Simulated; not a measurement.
# Formation energy and levels of the vacancy V_O (site 1) in SnP2O7 (P-1)

Wanted: the transition levels of a vacancy in SnP2O7 (P-1), from a cell of 80 host atoms with 1 O taken out.

Calculated with an electronic-structure code; place-levels on PBEsol runs: charge-transition levels and formation energies with image-charge correction and potential alignment at the atomic sites.

Report form: the programs' logs are mostly left out.

### Step 1. The structure

The cell holds 79 atoms: 8 Sn, 16 P and 55 O. Its edges and angles: a = 13.590 Å, b = 10.078 Å, c = 10.063 Å, α = 119.1°, β = 111.6°, γ = 89.7°. It derives from SnP2O7 (space group P-1). Nearest the centre at fractional (0.580, 0.556, 0.467): P20 at 1.53 Å, Sn1 at 2.04 Å, O67 at 2.48 Å, O71 at 2.53 Å, O79 at 2.54 Å, O44 at 2.82 Å, O25 at 2.87 Å, O52 at 2.88 Å.

Known beforehand: the electronic dielectric constant, (2.80, 2.77, 2.75), and the static one, principal values (6.08, 6.10, 6.49), from a response run on this crystal (DFPT, PBEsol) at that run's own cell.

The cell's shortest repeat is 10.1 Å.

### Step 2. The runs of each charge state

Levels follow from differences of total energies between charge states, each relaxed by itself.

Each atom starts 0.05 Å or so off its site in a random direction. Forces are taken at one point at (¼, ¼, ¼). The cell holds 1 electron more than the neutral one, with a uniform background that keeps it neutral on the whole. The electron count is odd, so at least one spin is unpaired; this run locks the moment at 1 μB.

The sampling was tested on the host first: at the k-points planned (1x1x1 shifted 0.25 0.25 0.25) its energy lies -0.001 eV an atom from the dense-mesh value, under the bound of 0.02 eV set for this test; that bounds the host's error, not the defect's.

One state's input; the others differ in charge, spin, start and seed, and in occupations where the table says so.

Contents of qm1_M1.relax/input.yaml:

```yaml
crystal:
  lattice:
    - [-4.79405596, 9.90479183, 7.97434324]
    - [5.1340544, -3.74162659, 7.82332992]
    - [5.06851155, 3.70418079, -7.86518711]
  atoms:
    - { symbol: Sn, position: [0.47326112, 0.48770827, 0.22837775] }
    - { symbol: Sn, position: [0.47326112, 0.98770827, 0.72837775] }
[... 5 atom lines left out ...]
    - { symbol: Sn, position: [0.52673888, 0.51229173, 0.77162225] }
[... 4 atom lines left out ...]
    - { symbol: P, position: [0.38167676, 0.29539679, 0.36116541] }
[... 5 atom lines left out ...]
    - { symbol: P, position: [0.61832324, 0.20460321, 0.13883459] }
    - { symbol: P, position: [0.61832324, 0.70460321, 0.63883459] }
[... 3 atom lines left out ...]
    - { symbol: P, position: [0.8611952, 0.79412453, 0.81723783] }
    - { symbol: O, position: [0.38244246, 0.32553944, 0.2267185] }
[... 3 atom lines left out ...]
    - { symbol: O, position: [0.36769669, 0.41585499, 0.98953469] }
[... 1 atom line left out ...]
    - { symbol: O, position: [0.86769669, 0.41585499, 0.48953469] }
[... 1 atom line left out ...]
    - { symbol: O, position: [0.43911721, 0.16736697, 0.36824172] }
[... 10 atom lines left out ...]
    - { symbol: O, position: [0.56917027, 0.65175757, 0.2422169] }
[... 2 atom lines left out ...]
    - { symbol: O, position: [0.6225848, 0.36178718, 0.69702219] }
[... 4 atom lines left out ...]
    - { symbol: O, position: [0.41996294, 0.44414296, 0.53338163] }
[... 4 atom lines left out ...]
    - { symbol: O, position: [0.3774152, 0.63821282, 0.30297781] }
[... 1 atom line left out ...]
    - { symbol: O, position: [0.8774152, 0.63821282, 0.80297781] }
[... 7 atom lines left out ...]
    - { symbol: O, position: [0.74102155, 0.76927287, 0.68789263] }
[... 2 atom lines left out ...]
    - { symbol: O, position: [0.56088279, 0.33263303, 0.13175828] }
    - { symbol: O, position: [0.56088279, 0.83263303, 0.63175828] }
[... 6 atom lines left out ...]
    - { symbol: O, position: [0.61755754, 0.17446056, 0.2732815] }
    - { symbol: O, position: [0.61755754, 0.67446056, 0.7732815] }
  host:
    repeats: [1, 1, 1]
    atoms:
      - { symbol: Sn, position: [0.47326112, 0.48770827, 0.22837775] }
      - { symbol: Sn, position: [0.47326112, 0.98770827, 0.72837775] }
      # ... 78 more atoms of the perfect host
total_charge: -1
basis:
  ecutwfc: 420
  xc_grid: 2
hamiltonian:
  xc: pbesol
kpoints:
  mp_grid: { grid: [1, 1, 1], shift: [0.25, 0.25, 0.25] }
magnetization:
  spin_polarized: true
  initial_magnetization: 1
  spin_locking: { lock_magnetization: hard }
scf:
  occupations: { method: fixed }
  max_iter: 60
output:
  forces: true
  charged_corrections:
    epsilon: [2.8, 2.77, 2.75]
    static_epsilon: [[6.3, 0.2, -0.02], [0.2, 6.28, -0.03], [-0.02, -0.03, 6.1]]
    defect_position: [0.580037, 0.555857, 0.466618]
relax:
  f_tol: 0.02
  max_steps: 80
  random_displacement: { amplitude: 0.05, seed: 750 }
checkpoint:
  write: "../qm1_M1.relax.run"
  compress: false
  write_wavefunctions: true
  write_every: 100000
```

Command:

```bash
> dft run input.yaml --threads 4 --pin off --max-ram 15073MiB --backend cpu --events-out ev --progress --plain --runs-dir out
```

Defect states can disperse in a cell of this size, so the energy is taken again at a 2×2×2 shifted mesh, on the relaxed structure.

The run of this state that the levels use, under PBEsol:

Contents of qm1_M1.point/input.yaml:

```yaml
crystal:
  checkpoint: "../qm1_M1.relax.run"
  host: checkpoint
total_charge: -1
basis:
  ecutwfc: 420
  xc_grid: 2
hamiltonian:
  xc: pbesol
kpoints:
  mp_grid: { grid: [2, 2, 2], shift: [0.5, 0.5, 0.5] }
magnetization:
  spin_polarized: true
  initial_magnetization: 1
  spin_locking: { lock_magnetization: hard }
scf:
  occupations: { method: fermi_dirac, width: 0.01 }
  max_iter: 60
output:
  forces: true
  eigenvalues: true
  charged_corrections:
    epsilon: [2.8, 2.77, 2.75]
    static_epsilon: [[6.3, 0.2, -0.02], [0.2, 6.28, -0.03], [-0.02, -0.03, 6.1]]
    defect_position: [0.580037, 0.555857, 0.466618]
  eigenstates: { localisation: true }
  populations: true
  efg: {}
checkpoint:
  read: "../qm1_M1.relax.run"
  write: "../qm1_M1.point.run"
  compress: false
  write_wavefunctions: false
  write_every: 100000
```

Relaxations under PBEsol at one point at (¼, ¼, ¼); times on 4 threads of Arm Neoverse V2, shared host:

```
charge  moment (μB)  occupations    outcome  steps  largest displacement against the far atoms (Å)     time
    −1            1        fixed  converged     13                                            0.26  7.7 min
     0            0        fixed  converged      9                                            0.27  2.9 min
    +1            1        fixed  converged     11                                            0.30    7 min
    +2            0        fixed  converged     13                                            0.74    5 min
```

Single points under PBEsol at a 2×2×2 shifted mesh; times on 4 threads of Arm Neoverse V2, shared host:

```csv
charge,moment (μB),occupations,outcome,time
−1,1,fermi-dirac,converged,4.8 min
0,0,fermi-dirac,converged,2.3 min
+1,1,fermi-dirac,converged,5.4 min
+2,0,fermi-dirac,converged,2.3 min
```

Distances (Å) from the ideal centre to the nearest atoms after relaxation with PBEsol:

```
charge  moment (μB)      1.       2.      3.      4.      5.      6.
    −1            1  P 1.37  Sn 1.89  O 2.48  O 2.49  O 2.52  O 2.82
     0            0  P 1.34  Sn 1.80  O 2.29  O 2.30  O 2.59  O 2.74
    +1            1  P 1.67  Sn 2.28  O 2.51  O 2.57  O 2.59  O 2.59
    +2            0  P 2.23  Sn 2.34  O 2.48  O 2.48  O 2.53  O 2.60
```

### Step 3. place-levels, PBEsol

A charged cell interacts with its images and the background, and its potential has another zero than the host's. place-levels removes the first by a point-charge model, screened by the static dielectric constant since the ions have relaxed around the charge, and the second by comparing potentials at atoms far from the defect.

The host is a run of the defect-free crystal in the same cutoffs, grids and k-points, so that basis and sampling errors cancel in part in the differences. Its band edges come from a run of the primitive cell that searches the zone for them. Chemical potentials are energies per atom of O (O2 molecule), run with the same functional and cutoff.

Contents of levels.point.yaml:

```yaml
host:
  run: host.point.run
  levels_from: { run: edges.point.run }
states: [qm1_M1.point.run, q0.point.run, qp1_M1.point.run, qp2.point.run]
geometry_from:
  qm1_M1.point.run: qm1_M1.relax.run
  q0.point.run: q0.relax.run
  qp1_M1.point.run: qp1_M1.relax.run
  qp2.point.run: qp2.relax.run
  host.point.run: host.relax.run
chemical_potentials:
  O:
    energy: -558.282649
    dataset: "<sha256 of the dataset>"
epsilon: [2.8, 2.77, 2.75]
static_epsilon:
  - [6.3, 0.2, -0.02]
  - [0.2, 6.28, -0.03]
  - [-0.02, -0.03, 6.1]
vertical:
  - { from: qm1_M1.point.run, to: qm1_M1.point_neutral.run }
  - { from: qp1_M1.point.run, to: qp1_M1.point_neutral.run }
  - { from: qp2.point.run, to: qp2.point_neutral.run }
```

Command:

```bash
> dft place-levels levels.point.yaml -- --threads 4 --pin off --max-ram 15073MiB
```

The job ended after 0.47 s (4 threads of Arm Neoverse V2, shared host).

Under PBEsol the gap is 4.17 eV, (+2/+1) 1.12, (+1/0) 0.92, (0/−1) 3.84 eV; the steps are inverted, so the lowest state changes at (+2/0) 1.02 eV.

Levels between the charges placed, in eV above the valence top:

```csv
,gap (eV),(+2/+1),(+1/0),(0/−1)
PBEsol,4.17,1.12,0.92,3.84
```

Corrections by state:

| charge | moment (μB) | image terms and alignment (eV) | band filling (eV) | ε used | over the lowest of its charge, as the program ranks them, band filling apart (eV) |
| --- | --- | --- | --- | --- | --- |
| +2 | 0.0 | 0.765 | - | principal values (6.08, 6.10, 6.49) | 0.000 |
| +1 | 1.0 | 0.163 | - | principal values (6.08, 6.10, 6.49) | 0.000 |
| 0 | 0.0 | 0.000 | - | - | 0.000 |
| −1 | 1.0 | 0.298 | - | principal values (6.08, 6.10, 6.49) | 0.000 |

The charged structures listed were also run neutral, and place-levels reads from each pair, by the potential or the spins, how wide the charge is by which they differ; that can be the carrier of either run.

| charge | rms radius (Å) | spread where it is widest against the cell (Å) | wide from (Å) | reading |
| --- | --- | --- | --- | --- |
| +2 | 3.8 | 2.30 | 1.38 | wide |
| +1 | 2.0 | 1.07 | 1.38 | narrow |
| −1 | 2.6 | 1.73 | 1.38 | wide |

The neutral runs of these pairs need not share the spin of the lowest neutral state, and very wide values only mean spread over the cell.

From the program's caveats on the states, each cut to its opening words:

- charge +2: it parts from the run at its places by a charge that spreads by about 2.3 Å along one vector (1.4 Å or more is wide), by its potential at epsilon [2.8, 2.77, [...]
- charge +2: the far atoms show a dipole or second moment of the defect's charge, for which the correction takes or leaves out 0.176 eV: further moments aren't read, and [...]
- charge +2: its displacements don't fall off away from the defect: farther atoms stand 0.1 Å off the host's places
- charge +1 (1 μB), −1 (1 μB): the far atoms show a dipole or second moment of the defect's charge, for which the correction takes or leaves out 0.09 eV: further moments aren't read, and the [...]
- charge +1 (1 μB): its displacements don't fall off away from the defect: farther atoms stand 0.03 Å off the host's places
- charge 0: the far atoms show a dipole or second moment of the defect's charge, for which the correction takes or leaves out 0.092 eV: further moments aren't read, and [...]
- charge 0: its displacements don't fall off away from the defect: farther atoms stand 0.054 Å off the host's places
- charge −1 (1 μB): it parts from the run at its places by a charge that spreads by about 1.7 Å along one vector (1.4 Å or more is wide), by its potential at epsilon [2.8, 2.77, [...]
- charge −1 (1 μB): its displacements don't fall off away from the defect: farther atoms stand 0.022 Å off the host's places

Chemical potentials of the elements' reference phases, run alike. Formation energy by charge state (elemental references; gap 4.17 eV):

```csv
charge,at valence top (eV),at conduction bottom (eV),correction included (eV)
+2,2.14,10.48,0.76
+1,3.26,7.43,0.16
0,4.17,4.17,0.00
−1,8.01,3.84,0.30
```

(Fermi level (eV), lowest formation energy (eV)): (0.00, 2.14), (0.38, 2.90), (0.76, 3.65), (1.14, 4.17), (1.52, 4.17), (1.90, 4.17), (2.28, 4.17), (2.66, 4.17), (3.04, 4.17), (3.41, 4.17), (3.79, 4.17), (4.17, 3.84)

### Step 4. Effect of the sampling

The relaxations' own energies give the levels at their sampling, for comparison.

Contents of levels.relax_mesh.yaml:

```yaml
host:
  run: host.relax.run
  levels_from: { run: edges.relax.run }
states: [qm1_M1.relax.run, q0.relax.run, qp1_M1.relax.run, qp2.relax.run]
chemical_potentials:
  O:
    energy: -558.282649
    dataset: "<sha256 of the dataset>"
```

Command:

```bash
> dft place-levels levels.relax_mesh.yaml -- --threads 4 --pin off --max-ram 15073MiB
```

It took 0.17 s on 4 threads.

Levels between neighbouring charges, in eV above the valence top:

```csv
,gap (eV),(+2/+1),(+1/0),(0/−1)
"one point at (¼, ¼, ¼)",4.17,1.13,0.93,3.82
a 2×2×2 shifted mesh,4.17,1.12,0.92,3.84
```

Going from one point at (¼, ¼, ¼) to a 2×2×2 shifted mesh moves the levels that carry no band-filling term by up to 0.02 eV and formation energies against the elements by up to 0.03 eV.

### Step 5. Levels against the band edges, r2SCAN

r2SCAN on the same structure is run to see how far the result rests on the functional, though not on the errors that semilocal functionals share; the sampling changes too, to one point at (¼, ¼, ¼), so differences hold both changes.

qm1_M1.r2scan/input.yaml, as its differences from qm1_M1.point/input.yaml of step 2:

```diff
@@ -5,8 +5,8 @@
 basis:
-  ecutwfc: 420
+  ecutwfc: 500
   xc_grid: 2
 hamiltonian:
-  xc: pbesol
+  xc: r2scan
 kpoints:
-  mp_grid: { grid: [2, 2, 2], shift: [0.5, 0.5, 0.5] }
+  mp_grid: { grid: [1, 1, 1], shift: [0.25, 0.25, 0.25] }
 magnetization:
@@ -28,5 +28,8 @@
   efg: {}
+  band_densities: [{ bands: [v1, v1] }, { bands: [c1, c1] }]
+  write_density: true
+  write_potential: true
+  volumetric_format: npy
 checkpoint:
-  read: "../qm1_M1.relax.run"
-  write: "../qm1_M1.point.run"
+  write: "../qm1_M1.r2scan.run"
   compress: false
```

Run time: 2.7 min. Hardware: 4 threads; peak memory 4.9 GiB; 11 min of CPU time.

Contents of levels.r2scan.yaml:

```yaml
host:
  run: host.r2scan.run
  levels_from: { run: edges.r2scan.run }
states: [qm1_M1.r2scan.run, q0.r2scan.run, qp1_M1.r2scan.run, qp2.r2scan.run]
geometry_from:
  qm1_M1.r2scan.run: qm1_M1.relax.run
  q0.r2scan.run: q0.relax.run
  qp1_M1.r2scan.run: qp1_M1.relax.run
  qp2.r2scan.run: qp2.relax.run
  host.r2scan.run: host.relax.run
chemical_potentials:
  O:
    energy: -565.983079
    dataset: "<sha256 of the dataset>"
```

Command:

```bash
> dft place-levels levels.r2scan.yaml -- --threads 4 --pin off --max-ram 15073MiB
```

It took 0.28 s on 4 threads.

Under r2SCAN the gap is 4.95 eV, (+2/+1) 1.24, (+1/0) 1.35, (0/−1) 4.38 eV.

### Step 6. Another choice

A choice is tested by changing it alone.

levels.try0.yaml is levels.point.yaml with these lines changed:

```diff
-epsilon: [2.8, 2.77, 2.75]
-static_epsilon:
-  - [6.3, 0.2, -0.02]
-  - [0.2, 6.28, -0.03]
-  - [-0.02, -0.03, 6.1]
+epsilon: 500.0
+static_epsilon: 500.0
```

Command:

```bash
> dft place-levels levels.try0.yaml -- --threads 4 --pin off --max-ram 15073MiB
```

The job ended after 0.48 s (4 threads of Arm Neoverse V2, shared host).

The change: a very large dielectric constant, which removes the point-charge term and changes the alignment.

Levels in eV above the valence top; the changed ones are not the defect's:

```
           gap (eV)  (+2/+1)  (+1/0)  (0/−1)
  changed      4.17     1.70    1.12    3.64
as set up      4.17     1.12    0.92    3.84
```

The largest shift is 0.58 eV.

### Step 7. What a wrong or other choice does

The levels are placed again with one choice changed, to see how much they rest on it.

levels.try1.yaml is levels.point.yaml with these lines changed:

```diff
-epsilon: [2.8, 2.77, 2.75]
-static_epsilon:
-  - [6.3, 0.2, -0.02]
-  - [0.2, 6.28, -0.03]
-  - [-0.02, -0.03, 6.1]
+epsilon: 1.0001
+static_epsilon: 1.0001
```

Command:

```bash
> dft place-levels levels.try1.yaml -- --threads 4 --pin off --max-ram 15073MiB
```

Wall time 0.5 s (4 threads of Arm Neoverse V2, shared host).

The change: no screening of the image charge.

Levels in eV above the valence top; the changed ones are not the defect's:

```csv
,gap (eV),(+2/+1),(+1/0),(0/−1)
changed,4.17,-1.41,-0.07,4.53
as set up,4.17,1.12,0.92,3.84
```

The largest shift is 2.53 eV, band-filling terms included.

### Step 8. The ladder

Levels between neighbouring charges, in eV above each run's own valence top:

```csv
,gap (eV),(+2/+1),(+1/0),(0/−1),CPU time a state at this stage (restarts are quicker than cold starts)
"PBEsol, 2×2×2 shifted mesh",4.17,1.12,0.92,3.84,15 min
"r2SCAN on PBEsol structures, (¼, ¼, ¼)",4.95,1.24,1.35,4.38,7.3 min
```

### Step 9. Outcome

```
gap of the host                                                             : 4.17 eV (PBEsol)
level (plus 2/plus 1)                                                       : 1.12 eV above the valence top, not a change between lowest states
level (plus 1/0)                                                            : 0.92 eV above the valence top, not a change between lowest states
level (0/minus 1)                                                           : 3.84 eV above the valence top
level (plus 2/0)                                                            : 1.02 eV above the valence top
lowest of the charges placed, just above the valence top (0.02 eV)          : +2
lowest of the charges placed, just below the conduction bottom (0.02 eV)    : −1
lowest formation energy at mid-gap of the charges run, elemental references : 4.17 eV
```

Of the charges placed (−1, 0, +1 and +2), the lowest changes at 1.02 eV (+2/0) and 3.84 eV (0/−1) above the valence top, in a gap of 4.17 eV. (+2/0) passes over charge +1, which lies 0.10 eV above the two there; a lower structure or spin state of it, if missed, would change that. Charges above +2 and below −1 were not placed, so these runs say nothing of levels that involve them. States placed: +2 at 0 μB; +1 at 1 μB; 0 at 0 μB; −1 at 1 μB. Other spin states or structures, where not listed, weren't placed. Going from one point at (¼, ¼, ¼) to a 2×2×2 shifted mesh moves the levels that carry no band-filling term by up to 0.02 eV and formation energies against the elements by up to 0.03 eV. What this leaves open: PBEsol makes the gap too small and tends to spread out bound carriers; where a gas molecule sets a chemical potential or the host's formation energy, its binding is uncorrected; spin–orbit coupling, which can matter with heavy atoms, is left out.

[Logs are printed without paths, hosts, clocks, repeated set-up lines and the standing remarks that a program may print on its own settings, such as how far it seeks lower states.]

[Hosts, paths, dates, database ids (printed as entryN), source tags and the programs' standing remarks are cut or masked in the printed files.]

[Where a table of states has a column of steps, it counts the stored structures, which are thinned; the runs took as many ionic steps or more.]

[A defect's name tells the site on which it was built; relaxed atoms can leave that site.]

[For some hosts the program warned that the k-mesh of the response run may be too coarse for force constants and the static dielectric constant; such warnings are not shown here.]
